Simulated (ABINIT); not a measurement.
BaIBr (Pnma), treated twice.

Symmetry: Pnma, No. 62, orthorhombic system. The conventional cell has a = 8.814 Å, b = 5.124 Å, c = 10.192 Å, α = 90.00°, β = 90.00°, γ = 90.00°. Ba has 4 Br at 3.31 to 3.34 Å and 5 I at 3.67 to 3.76 Å nearest. Nearest to I lie 5 Ba at 3.67 to 3.76 Å. Br has 4 Ba at 3.31 to 3.34 Å nearest. Farther neighbours and most contacts between anions are not listed.

```xyz
12
Lattice="8.8145 0.0000 0.0000 0.0000 5.1243 0.0000 0.0000 0.0000 10.1917" Properties=species:S:1:pos:R:3 pbc="T T T"
Ba    6.4242    1.2811    3.8233
Ba    2.3903    3.8432    6.3684
Ba    6.7975    3.8432    8.9191
Ba    2.0170    1.2811    1.2726
I     4.1570    1.2811    8.4772
I     4.6575    3.8432    1.7145
I     0.2502    3.8432    3.3814
I     8.5642    1.2811    6.8103
Br    7.5493    1.2811    0.6796
Br    1.2651    3.8432    9.5120
Br    5.6724    3.8432    5.7755
Br    3.1421    1.2811    4.4162
```

The cell and positions are those that the Materials Project relaxed with its own functionals (PBE, PBE+U or r2SCAN), kept fixed. Spin-orbit coupling is left out unless a run names it.

The first (ABINIT, G0W0 on PBEsol, norm-conserving files, 2×2×1 mesh, 297 bands, screening to 89.8 eV, Godby-Needs plasmon pole) moved the gap on the mesh from 3.42 eV to 4.99 eV.

Q: What gap does the second give (ABINIT, evGW0 on PBEsol, norm-conserving files, 2×2×1 mesh, 297 bands, screening to 89.8 eV, Godby-Needs plasmon pole, carried to self-consistency)?

5.18 eV, that is +0.19 eV from the first. Updating the levels in G widens the gap a little.

The 2×2×1 mesh is coarse for this cell, which bears on the long-range parts of exchange and screening.

The many-body steps are scalar-relativistic: spin-orbit coupling is not in them.

Wall times in the study that this comes from, which may hold more runs than are used here (ABINIT, PBEsol, BaIBr, 12 atoms, cutoff 31 Ha), on shared hosts:

| run | k-mesh | bands | screening cutoff | frequencies | hardware | runs | wall time |
| --- | --- | --- | --- | --- | --- | --- | --- |
| SCF | 2×4×2 | – | – | – | 8 MPI ranks of Arm Neoverse V2 | 1 | 3 min |
| states at fixed density | 2×2×1 | 325 | – | – | 4 MPI ranks × 2 threads of Arm Neoverse V2 | 1 | 6.3 min |
| screening | 2×2×1 | 297 | 3.3 Ha | plasmon pole | 8 MPI ranks of Arm Neoverse V2 | 1 | 5.7 min |
| G0W0 self-energy | 2×2×1 | 297 | 3.3 Ha | plasmon pole | 8 MPI ranks of Arm Neoverse V2 | 1 | 24 s |
| evGW0 self-energy, one cycle | 2×2×1 | 297 | 3.3 Ha | plasmon pole | 8 MPI ranks of Arm Neoverse V2 | 3 | 11 min each |

Each time is that of one step. Some steps read the files of earlier runs, which need not all be listed here.

[Paths, hosts, dates, memory and timing lines, banners, echoed tables and standing remarks are left out of the program output.]

[Logs are printed without paths, hosts, clocks, repeated set-up lines and the standing remarks that a program may print on its own settings, such as how far it seeks lower states.]

[Runs of the session that timed out or met a known fault of the program may be left out.]

[Hosts, paths, dates, database ids (printed as entryN), source tags and the programs' standing remarks are cut or masked in the printed files.]

[G0W0 gaps are taken among the corrected bands and points alone; a level outside them can change the order at an edge.]

[Where the unnamed code stands beside ABINIT at settings called matched, ABINIT's density can come from a denser mesh and the files from another edition; pairs whose starting gaps differed by over 0.03 eV were left out, so agreement reads better than it is.]
